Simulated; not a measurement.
**From PBEsol to G0W0: In2S3 (R-3c)**

Wanted: the gap of In2S3 (R-3c) with a many-body correction, and the time that it takes.

Main program and level: unnamed code; PBEsol, then G0W0 on it, plane waves, PAW.

## Step 1: Starting point

Symmetry: R-3c, No. 167, trigonal system. The conventional cell has a = 6.561 Å, b = 6.561 Å, c = 17.570 Å, α = 90.00°, β = 90.00°, γ = 120.00°. Nearest to In lie 6 S at 2.55 to 2.69 Å. S has 4 In at 2.55 to 2.69 Å nearest. Farther neighbours and most contacts between anions are not listed.

Geometry: measured cell, ions relaxed with PBEsol. The runs that relaxed it are not among those shown. The default PAW set here is soft_2. Its files were made with PBE.

## Step 2: Bands along the symmetry lines

Levels along a band path and on the mesh show where this functional puts the band edges.

This step: DFT, PBEsol, plane waves, PAW.

Input file input.yaml:

```yaml
crystal:
  lattice:
    - [3.2805, 1.8939975581, 5.8566666667]
    - [-3.2805, 1.8939975581, 5.8566666667]
    - [0.0, -3.7879951162, 5.8566666667]
  atoms:
    - { symbol: In, position: [0.3554877276, 0.3554877276, 0.3554877276] }
    - { symbol: In, position: [0.1445122724, 0.1445122724, 0.1445122724] }
    - { symbol: In, position: [0.6445122724, 0.6445122724, 0.6445122724] }
    - { symbol: In, position: [0.8554877276, 0.8554877276, 0.8554877276] }
    - { symbol: S, position: [0.5471086967, 0.9528913033, 0.25] }
    - { symbol: S, position: [0.25, 0.5471086967, 0.9528913033] }
    - { symbol: S, position: [0.9528913033, 0.25, 0.5471086967] }
    - { symbol: S, position: [0.4528913033, 0.0471086967, 0.75] }
    - { symbol: S, position: [0.75, 0.4528913033, 0.0471086967] }
    - { symbol: S, position: [0.0471086967, 0.75, 0.4528913033] }
kpoints:
  mp_grid: { grid: [4, 4, 4] }
  band_path:
    path:
      - [[0.0, 0.0, 0.0], [0.5, 0.5, 0.5], [0.76361186, 0.23638814, 0.5]]
      - [[0.5, -0.23638814, 0.23638814], [0.5, 0.0, 0.0], [0.0, 0.0, 0.0], [0.36819407, -0.36819407, 0.0]]
      - [[0.63180593, 0.0, 0.36819407], [0.5, 0.0, 0.5], [0.0, 0.0, 0.0]]
    npoints: 10
hamiltonian:
  xc: pbesol
scf:
  occupations: { method: fermi_dirac, width: 0.02 }
  n_extra_bands: 7
output:
  eigenvalues: true
  write_density: true
  write_potential: true
  elf: true
  volumetric_format: npy
```

Command:

```console
$ dft run input.yaml --threads 3 --pin off --max-ram 92160MiB --backend cuda --events-out ev --progress --plain --runs-dir out --devices 1 --max-vram 13GiB
```

Numbers of over 12 decimals in the logs are rounded to 6 here.

What it wrote:

```text
scf.n_extra_bands = 7 over 44 filled bands (N_el = 88.0): the run solves 51 bands
GPUs: using 1 of 1 available (devices: 1).
Engine: dft, x86_64-unknown-linux-gnu
Pseudopotentials: kind: paw
Pseudopotential: In, paw, valence charge 13, recommended cutoff 420 eV (normal), In.paw
Pseudopotential: S, paw, valence charge 6, recommended cutoff 420 eV (normal), S.paw
Functional definition: PBEsol
  exchange = pbesol_x
  correlation = pbesol_c
device memory: the entry about to start is reckoned to put 5.5 GiB on a device that reports 66.4 GiB free (of which the cap on the GPU budget leaves the run 13.0 GiB)
GPU FFT provider: cuFFT
GPU libraries: cuBLAS 13.8.2, cuFFT 12.4.0, cuSOLVER 12.3.4
Crystal: 10 atoms, lattice volume = 218.334 Å³
Basis set: ecut = 420 eV, 4243 PW (Γ)
Bands: 51, of which v1, the nominal top of the filled ones, is band 44 counted from 1 (43 counted from 0)
Symmetry: 12 space group operations
Space group: R-3c (ITA 167), of the structure as read, at distance tolerance 6.0e-5 Å
k-points: 13 of 64
Non-local potential: In, projectors of the file, l = 0: 2, l = 1: 2, l = 2: 2, l = 3: 2
Non-local potential: S, projectors of the file, l = 0: 2, l = 1: 2, l = 2: 2
PAW form: soft (Blöchl's): semilocal exchange-correlation on the pseudo side does not see the compensation charge
PAW frozen core: In, regenerated for the run's functional, and the local potential with it (the file was generated under x = pbe(κ = 0.804, μ = 0.219515), c = pbe(β = 0.066725))
PAW frozen core: S, regenerated for the run's functional, and the local potential with it (the file was generated under x = pbe(κ = 0.804, μ = 0.219515), c = pbe(β = 0.066725))
PAW one-centre angular grid: In, 590 points (default); XC on 64 Gauss nodes
PAW one-centre angular grid: S, 110 points (default); XC on 64 Gauss nodes
Initial density: superposition of atomic densities (neutral atoms: chi_scale 0, normalization atom), corrected by the library's trained network
Initial wavefunctions: pseudopotential atomic-orbital guess
GPU buffer pool allocated for 110592 grid points (all kernels)
GPU transforms: local potential and band sums: pruned to the plane-wave sphere, on 48×48×48
Functional: x = pbesol(κ = 0.804, μ = 0.123457), c = pbesol(β = 0.046)
SCF iter   1: F=—  HF=-27416.771005 eV  |F-HF|=—  |Δ(HF+E_count)|=         —  Δρ=5.52e-3  dr2=8.66e-2  ethr=1.77e-3  ⟨swp⟩=8.2  Hψ=2599  notcnv=0
preconditioner: auto → Resta (q_TF=auto, 2.345 Å⁻¹)  ε∞=4.5  [insulator: Δε(μ)=0.499 eV  Ē_g=12.583 eV  σ=0.020 eV  W_gap=1.00  n_scr=58 (ndim 8)  ℏωp=23.6 eV  f_vac=0.018  D(μ)=0.00/eV (n_scr^D=0)  ε∞_Penn≈4.5]
SCF iter   2: F=—  HF=-27416.748121 eV  |F-HF|=—  |Δ(HF+E_count)|=   2.29e-2  Δρ=2.24e-3  dr2=1.33e-2  ethr=9.84e-5  ⟨swp⟩=2.1  Hψ=1031  notcnv=0  defer=36
SCF iter   3: F=—  HF=-27416.744856 eV  |F-HF|=—  |Δ(HF+E_count)|=   3.27e-3  Δρ=4.45e-4  dr2=3.21e-4  ethr=1.51e-5  ⟨swp⟩=3.0  Hψ=1254  notcnv=0  defer=36
SCF iter   4: F=—  HF=-27416.745049 eV  |F-HF|=—  |Δ(HF+E_count)|=   1.93e-4  Δρ=1.24e-4  dr2=3.80e-5  ethr=3.65e-7  ⟨swp⟩=3.0  Hψ=1284  notcnv=0  defer=36
SCF iter   5: F=—  HF=-27416.745155 eV  |F-HF|=—  |Δ(HF+E_count)|=   1.06e-4  Δρ=3.18e-5  dr2=3.00e-6  ethr=4.32e-8  ⟨swp⟩=2.2  Hψ=1058  notcnv=0  defer=36
SCF iter   6: F=—  HF=-27416.745158 eV  |F-HF|=—  |Δ(HF+E_count)|=   2.64e-6  Δρ=6.69e-6  dr2=1.16e-7  ethr=3.41e-9  ⟨swp⟩=3.0  Hψ=1199  notcnv=0  defer=36
SCF iter   7: F=-27416.745158 eV  HF=-27416.745158 eV  |F-HF|=6.97e-9  |Δ(HF+E_count)|=   1.16e-7  Δρ=1.30e-6  dr2=5.99e-9  ethr=1.14e-10  ⟨swp⟩=7.9  Hψ=1824  notcnv=0
SCF 1 converged in 7 iterations: F = -27416.745158 eV  dr2 = 5.99e-9
  greatest PAW one-centre occupation: 0.985 electrons in one spin orbital (limit 2), on the In atom at site 3 (counted from 0), in its partial waves of l = 2
device memory: the entry about to start is reckoned to put 4.1 GiB on a device that reports 56.9 GiB free (of which the cap on the GPU budget leaves the run 13.0 GiB)
NSCF: frozen V_eff on 73 k-points
SCF converged after 7 iterations
Free energy (F): -27416.745158 eV
Harris-Foulkes:  -27416.745158 eV  (|F-HF|=6.97e-9)
Internal energy: -27416.745158 eV  (E = F + TS)
E sigma→0 (E₀):  -27416.745158 eV
Entropy (-TS):   -0.000000 eV (-0.000 meV/atom)
Fermi energy:    7.252206 eV
--- Per-component energies (eV) ---
  E_band       = -158.179180
  E_kinetic    = 1617.359106
  E_local      = -5750.851834  (includes V_loc(G=0)·N_el)
  E_nonlocal   = 1653.487526
  E_hartree    = 2250.904496
  E_xc         = -1427.292896
  E_vxc        = -920.302019  (∫ρ·V_xc dr)
  E_paw        = -19853.650513  (= ΣΔE_a)
  E_vpaw       = -1259.681566  (= ΣTr[D̂ρ^β])
  E_aug_tail   = 0.000113  (compensation charges beyond the density's cutoff)
  E_ewald      = -5908.016460
  E_core_change = 1.315306  (= ΣΔE_core)
  E_smearing   = -0.000000  (= −TS)
  E_closure    = -0.000000  (closes the sum)
  Σ components = -27416.745158   (vs F -27416.745158, Δ=0.00e0)
--- Band table (eV; the first three rows and the last of 13) ---
  k-point 0: bands = [... 40 lower, 6.7340, 6.7340, 6.7829, 6.7829, 7.5091, 9.4150, 9.8498, 11.9439, ... 3 higher]
  k-point 1: bands = [... 40 lower, 6.3491, 6.3550, 6.8106, 6.9479, 9.0315, 9.3317, 10.1870, 10.9872, ... 3 higher]
  k-point 2: bands = [... 40 lower, 6.0271, 6.0271, 6.8279, 6.8279, 9.2685, 9.2685, 10.1824, 10.1824, ... 3 higher]
  k-point 12: bands = [... 40 lower, 6.7175, 6.7175, 6.7175, 6.7175, 9.1865, 9.1865, 10.4578, 10.4578, ... 3 higher]
```

Elapsed: 12 s, on 1 × NVIDIA H100 80GB HBM3 (shared by 6 runs) with 3 threads of AMD EPYC 7R13 (Zen 3), shared host; peak memory 0.95 GiB; 16 s of CPU time.

Reading the cycles: dr2 is the Hartree energy of the density residual (eV), the measure of convergence; HF is the Harris–Foulkes estimate of the energy, which meets the free energy F at convergence.

Numbers from this step:

```yaml
filled_bands: 44
gap: 0.4931 eV
valence_top_at: k = (0.184, -0.184, 0.000)
conduction_bottom_at: Γ
least_direct_gap: 0.7262 eV
```

Over mesh and path the gap is 0.493 eV, from k = (0.184, -0.184, 0.000) to k = Γ. The least direct gap found is 0.726 eV, at k = Γ.

Electronic bands along the path, in eV, zero at the top of the highest nominally filled band:

```tsv
point	band 41	band 42	band 43	band 44	band 45	band 46	band 47	band 48
Γ	-0.28	-0.28	-0.23	-0.23	0.49	2.40	2.83	4.93
halfway	-0.39	-0.39	-0.23	-0.23	1.81	2.23	2.77	4.78
T	-0.30	-0.30	-0.30	-0.30	2.17	2.17	3.44	3.44
halfway	-0.82	-0.82	-0.42	-0.42	2.48	2.48	3.64	3.64
H2	-0.61	-0.61	-0.36	-0.36	2.55	2.55	3.03	3.03
jump to H0	-0.61	-0.61	-0.36	-0.36	2.55	2.55	3.03	3.03
halfway	-0.62	-0.62	-0.27	-0.27	2.27	2.27	2.98	2.98
L	-0.99	-0.99	-0.19	-0.19	2.25	2.25	3.17	3.17
halfway	-0.67	-0.66	-0.21	-0.07	2.02	2.32	3.17	3.97
Γ	-0.28	-0.28	-0.23	-0.23	0.49	2.40	2.83	4.93
halfway	-0.66	-0.27	-0.27	0.00	2.24	2.32	3.32	3.49
S0	-0.69	-0.50	-0.47	-0.20	2.42	2.50	2.75	3.06
jump to S2	-0.69	-0.50	-0.47	-0.20	2.42	2.50	2.75	3.06
halfway	-0.84	-0.57	-0.30	-0.18	2.56	2.73	2.93	3.11
F	-0.92	-0.61	-0.22	-0.17	2.67	2.74	2.80	3.57
halfway	-0.65	-0.53	-0.32	-0.21	2.19	2.44	3.30	3.95
Γ	-0.28	-0.28	-0.23	-0.23	0.49	2.40	2.83	4.93
```

Electrostatic potential energy in the ac plane of the conventional cell at fractional y = 0.000, with atoms of In and S within 0.2 Å of it. With pseudopotentials it is smooth inside the atoms' cores, unlike the true potential.

Ten even steps from '_' (-34 eV) to '@' (12 eV), each cell a mean:
```
@@@@@@@@@@@@@@@@@@@@%%####%%@@@@@@@@
%%%%@@@@@@@@@@@@@@##::....--%%@@@@%%
..--**%%@@@@@@@@@@##--::::==####==::
____==%%@@@@@@@@@@@@@@%%%%@@%%**..__
--++##%%######@@@@@@@@@@@@@@@@%%**==
@@@@%%++..::..==%%@@@@@@@@@@@@@@@@@@
%%%%%%**::::::++%%@@@@@@@@@@@@@@@@%%
::--**%%%%%%%%@@@@@@@@@@@@@@@@##++::
____--%%@@@@@@@@@@@@%%####%%%%**..__
--==##@@@@@@@@@@@@##::....--##%%**--
@@@@@@@@@@@@@@@@@@##--::::==%%@@@@@@
@@@@@@@@@@@@@@@@@@@@@@%%%%@@@@@@@@@@
@@@@@@@@@@%%##%%%%@@@@@@@@@@@@@@@@@@
%%%%@@%%++......++%%@@@@@@@@@@@@@@%%
..--**%%**::::::**@@@@@@@@@@@@##==::
____==%%@@@@%%@@@@@@@@@@@@@@%%**..__
--++##@@@@@@@@@@@@@@@@%%####%%%%**==
@@@@@@@@@@@@@@@@@@@@**::....--##@@@@
%%%%@@@@@@@@@@@@@@@@##--::::==%%%%%%
::--**%%@@@@@@@@@@@@@@@@%%%%%%##++::
____--##%%%%##%%@@@@@@@@@@@@%%**..__
--==##%%++......++%%@@@@@@@@@@%%**--
@@@@@@@@**::::::**%%@@@@@@@@@@@@@@@@
@@@@@@@@@@@@%%%%@@@@@@@@@@@@@@@@@@@@
```
Columns run along a (6.6 Å; values clipped at the 3rd and 97th percentile), rows up along c (17.6 Å), edges of the conventional cell, whose origin can differ from the input's. Atoms in or near the plane, at fractional coordinates: In at (0.00, 0.86), In at (0.00, 0.64), In at (0.00, 0.14), In at (0.00, 0.36), S at (0.30, 0.75), S at (0.70, 0.25).

ELF in the ac plane of the conventional cell at fractional y = 0.000, with atoms of In and S within 0.2 Å of it. It is the smooth field of the valence electrons, not physical close to the nuclei.

Values, 13 rows by 16 columns, each cell a mean:
```
0.08 0.07 0.06 0.05 0.04 0.05 0.09 0.29 0.57 0.66 0.59 0.68 0.70 0.49 0.18 0.09
0.10 0.17 0.20 0.13 0.07 0.04 0.09 0.39 0.71 0.75 0.60 0.68 0.67 0.38 0.20 0.12
0.14 0.21 0.44 0.64 0.65 0.62 0.58 0.40 0.19 0.12 0.12 0.09 0.09 0.13 0.17 0.15
0.13 0.26 0.64 0.79 0.53 0.52 0.75 0.64 0.28 0.06 0.03 0.03 0.06 0.10 0.13 0.13
0.05 0.16 0.22 0.22 0.25 0.21 0.15 0.23 0.45 0.58 0.58 0.52 0.40 0.22 0.20 0.08
0.15 0.15 0.11 0.08 0.04 0.02 0.11 0.45 0.76 0.72 0.46 0.67 0.83 0.61 0.24 0.16
0.02 0.03 0.12 0.26 0.39 0.43 0.40 0.31 0.24 0.28 0.33 0.31 0.23 0.12 0.04 0.02
0.16 0.19 0.43 0.78 0.78 0.48 0.60 0.81 0.65 0.24 0.03 0.03 0.07 0.12 0.16 0.16
0.07 0.16 0.20 0.25 0.39 0.46 0.49 0.42 0.26 0.20 0.27 0.33 0.32 0.24 0.20 0.09
0.11 0.12 0.11 0.08 0.04 0.02 0.03 0.17 0.56 0.78 0.61 0.41 0.71 0.80 0.44 0.15
0.13 0.16 0.16 0.12 0.13 0.18 0.20 0.18 0.26 0.43 0.56 0.60 0.60 0.45 0.25 0.14
0.12 0.17 0.32 0.64 0.75 0.55 0.66 0.80 0.60 0.21 0.03 0.04 0.10 0.16 0.20 0.14
0.06 0.09 0.30 0.55 0.66 0.63 0.62 0.56 0.34 0.14 0.09 0.08 0.05 0.05 0.05 0.06
```
Columns run along a (6.6 Å), rows up along c (17.6 Å), edges of the conventional cell, whose origin can differ from the input's. Atoms in or near the plane, at fractional coordinates: In at (0.00, 0.86), In at (0.00, 0.64), In at (0.00, 0.14), In at (0.00, 0.36), S at (0.30, 0.75), S at (0.70, 0.25).

(Continued in part 2 of 2.)

[Paths, hosts, dates, memory and timing lines, banners, echoed tables and standing remarks are left out of the program output.]

[Logs are printed without paths, hosts, clocks, repeated set-up lines and the standing remarks that a program may print on its own settings, such as how far it seeks lower states.]

[Runs of the session that timed out or met a known fault of the program may be left out.]

[Cells called generated may have been cut or substituted from an entry of the Crystallography Open Database or the Materials Project.]

[Hosts, paths, dates, database ids (printed as entryN), source tags and the programs' standing remarks are cut or masked in the printed files.]

[Where an RPA ε∞ is given, it is that of the G0W0 mesh and is not shown converged in it. Names of k-points follow the symmetry that the program found, which can be lower than the space group named. Band edges on a path are those of the sampled points; other points can move an edge, and change direct to indirect where valleys lie close.]

[Hybrid gaps are those of their k-mesh and are not shown converged in it.]
